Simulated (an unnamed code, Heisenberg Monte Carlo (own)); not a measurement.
# From J_ij to an ordering temperature, by hand: GdRh2

Given the computed couplings of GdRh2, work out by hand what they imply, and check the program's own numbers.

Program: the unnamed code. Level of theory: LDA; plane-wave spin-polarised DFT, collinear, default PAW files, exchange couplings from one run's states. Results are calculated unless marked as measured.

In doubt: couplings from runs with rigid moments are approximate, which bears on exchange couplings and what follows from them.

## (1) The structure

It takes space group Fd-3m (No. 227, cubic). Conventional cell: a = 7.531 Å, b = 7.531 Å, c = 7.531 Å, α = 90.00°, β = 90.00°, γ = 90.00°. Nearest to Gd lie 12 Rh at 3.12 Å and 4 Gd at 3.26 Å. Nearest to Rh lie 6 Rh at 2.66 Å and 6 Gd at 3.12 Å. Farther neighbours are not listed.

## (2) Given

Input file input.yaml:

```yaml
crystal:
  lattice:
    - [0.0, 3.7656692826, 3.7656692826]
    - [3.7656692826, 0.0, 3.7656692826]
    - [3.7656692826, 3.7656692826, 0.0]
  atoms:
    - { symbol: Gd, position: [0.75, 0.75, 0.75], spin: 7.0 }
    - { symbol: Gd, position: [0.5, 0.5, 0.5], spin: 7.0 }
    - { symbol: Rh, position: [0.125, 0.125, 0.625] }
    - { symbol: Rh, position: [0.125, 0.625, 0.125] }
    - { symbol: Rh, position: [0.125, 0.125, 0.125] }
    - { symbol: Rh, position: [0.625, 0.125, 0.125] }
magnetization:
  spin_polarized: true
kpoints:
  mp_grid: { grid: [8, 8, 8] }
  band_path:
    path:
      - [0.0, 0.0, 0.0]
      - [0.5, 0.0, 0.5]
      - [0.625, 0.25, 0.625]
      - [0.375, 0.375, 0.75]
      - [0.0, 0.0, 0.0]
      - [0.5, 0.5, 0.5]
      - [0.5, 0.25, 0.75]
    npoints: 11
hamiltonian:
  xc: lda
scf:
  occupations: { method: fermi_dirac, width: 0.1 }
  lower_state_search: "off"
output:
  write_bands: true
  eigenstates:
    nscf_kmesh: { grid: [8, 8, 8] }
    top_band: c156
    exchange_couplings: { magnetic: [{ species: Gd }] }
checkpoint:
  read: ground.run
```

Run with:

```console
$ dft run input.yaml --threads 4 --pin off --max-ram 8192MiB --backend cpu --events-out ev --progress --plain --runs-dir out
```

Numbers of over 12 decimals in the logs are rounded to 6 here.

Log:

```text
Engine: dft, x86_64-unknown-linux-gnu
Pseudopotentials: kind: paw
Pseudopotential: Gd, paw, valence charge 18, recommended cutoff 420 eV (normal), Gd.paw
Pseudopotential: Rh, paw, valence charge 17, recommended cutoff 420 eV (normal), Rh.paw
Functional definition: SPW92
  exchange = slater_x
  correlation = pw_c
Crystal: 6 atoms, lattice volume = 106.796 Å³
Basis set: ecut = 420 eV, 2085 PW (Γ)
[...]
k-point 0 ↑: bands = [... 48 lower, 17.8354, 17.8354, 17.8354, 18.0082, 18.0082, 18.0093, 18.0093, 18.0295, ... 15 higher]
  k-point 1 ↑: bands = [... 48 lower, 17.5140, 17.5140, 17.6620, 17.7961, 17.7961, 17.9944, 17.9944, 18.0216, ... 15 higher]
  k-point 2 ↑: bands = [... 48 lower, 17.1434, 17.1815, 17.1815, 17.3512, 17.3512, 18.0029, 18.0066, 18.0066, ... 15 higher]
  k-point 28 ↓: bands = [... 48 lower, 19.5446, 19.5446, 19.5451, 19.5451, 19.6643, 19.6643, 19.7564, 19.7564, ... 15 higher]
[key lines of the parts left out:]
SCF converged after 2 iterations
Magnetization: 13.9678 μB (58.9839 up, 45.0161 down)
Free energy (F): -43372.570897 eV
Fermi energy:    18.703347 eV
```

Elapsed: 5.1 min, on 4 threads of Intel Xeon Platinum 8488C (Sapphire Rapids), shared host; peak memory 3.4 GiB.

This run about the ferromagnetic state, at constrained moments, gave the couplings below. The convention is E = −Σ J_ij e_i·e_j over ordered pairs of unit vectors, so every pair counts twice and J > 0 favours parallel moments. The Gd atoms that carry the moments see the same couplings, so one of them stands for all; s is +1 for neighbours whose moment is parallel in this state and −1 for opposed ones.

```tsv
distance (Å)	neighbours z	s	J (meV)
3.26	4	+1	0.307
5.33	12	+1	0.116
6.24	12	+1	0.219
```

Shells beyond 6.24 Å are left out: from this cut on the running sum stays, over the next shells, within 2.5 % of the sum out to 11.1 Å, so closeness to the program's value is partly built in; the exercise shows the formula.

## (3) The molecular field

Replace the neighbours of one spin by their thermal mean, ⟨e_j⟩ = s_j m ẑ. Since each pair enters the energy twice, the spin feels E = −h e_z with h = 2 J₀ m and J₀ = Σ z s J. A classical unit vector in this field has m = L(h/k_BT), and the Langevin function starts as L(x) ≈ x/3. A solution with m ≠ 0 first appears where 2 J₀/(3 k_BT) = 1.

| distance (Å) | z × s × J | term (meV) | running J₀ (meV) | 2 J₀/3k_B (K) |
| --- | --- | --- | --- | --- |
| 3.26 | 4 × (+1) × (0.307) | 1.23 | 1.23 | 9.50 |
| 5.33 | 12 × (+1) × (0.116) | 1.39 | 2.62 | 20.3 |
| 6.24 | 12 × (+1) × (0.219) | 2.63 | 5.25 | 40.6 |

With k_B = 0.08617 meV/K: T = 2 × 5.248 / (3 × 0.08617) = 40.6 K. The program, summing all shells, gives 40.3 K.

## (4) A check against total energies

The energy of a collinear order is −Σ z s J a spin, with the signs s of that order. Summed by program over every pair out to 11.1 Å, against the free energies of self-consistent runs at a smearing of 0.1 eV (meV a magnetic atom, above «ferro ++»; q in fractions of the reciprocal vectors of the smallest cell):

| typed order | from the couplings | self-consistent | largest moment (μB) |
| --- | --- | --- | --- |
| antiferro q=(0,0,1/2) +−−+ | 4.51 | 4.17 | 6.94 |
| antiferro q=(0,1/2,1/2) +−+− | 5.62 | 5.31 | 6.93 |
| antiferro q=(0,0,1/2) +−+− | 6.11 | 5.81 | 6.94 |
| antiferro +− | 7.68 | 7.26 | 6.93 |

## (5) What came out

| Quantity | Value |
| --- | --- |
| J₀ from the table | 5.25 meV |
| mean-field temperature by hand | 40.6 K |
| mean-field temperature of the program | 40.3 K |

**Reading.** The table gives J₀ = 5.25 meV and a mean-field temperature of 40.6 K, 0.62 % from the program's value. Summed by distance, the neighbours at 6.24 Å support the order most, with 2.63 meV. The couplings miss the energies of the other orders by up to 8 %; leaving out the last 1 Å of pairs moves the sums by up to 0.0878 meV. Fluctuations lower the estimate: 34.4 K by Tyablikov, 33.6 K by Monte Carlo (own code), smoothed heat-capacity peak and 37.7 K by its susceptibility peak, against 40.3 K in mean field.

What this leaves open: Couplings at another state differ pair by pair by 23 % of their summed size (both at rigid moments); this tests the other formula, not the couplings tabled. In sibling runs with other settings (the kind of rotation and strain; 1 of 7 at rigid moments) the mean-field temperature, where this order stays the lowest by its couplings, runs from 39.0 to 40.5 K. This exercise is set only for crystals whose listed pairs give the program's mean-field value within 4 %, so that agreement is no test of the method. Temperatures are for classical spins of fixed length. Couplings of f moments are uncertain: rigid ones can be several times the constrained ones, and both can miss. The cell is a computed entry of a database, at its computed volume; whether it is the phase that this substance takes at low temperature was not checked, so the results belong to this structure alone. The program's own search for lower states was off in the run that this rests on. Without a U the 4f levels lie too near the Fermi level, which distorts moments, couplings and any orbital moment. The 4f shell is half filled, so it carries no orbital moment to first order.

[Logs and program files are shortened in this print: banners, set-up blocks, solver, clock and traceback lines can be left out without a mark of their own.]

[Logs are printed without paths, hosts, clocks, repeated set-up lines and the standing remarks that a program may print on its own settings, such as how far it seeks lower states.]

[Hosts, paths, dates, database ids (printed as entryN), source tags and the programs' standing remarks are cut or masked in the printed files.]

[Where a cell is said to come from a database of computed structures, the database is the Materials Project.]
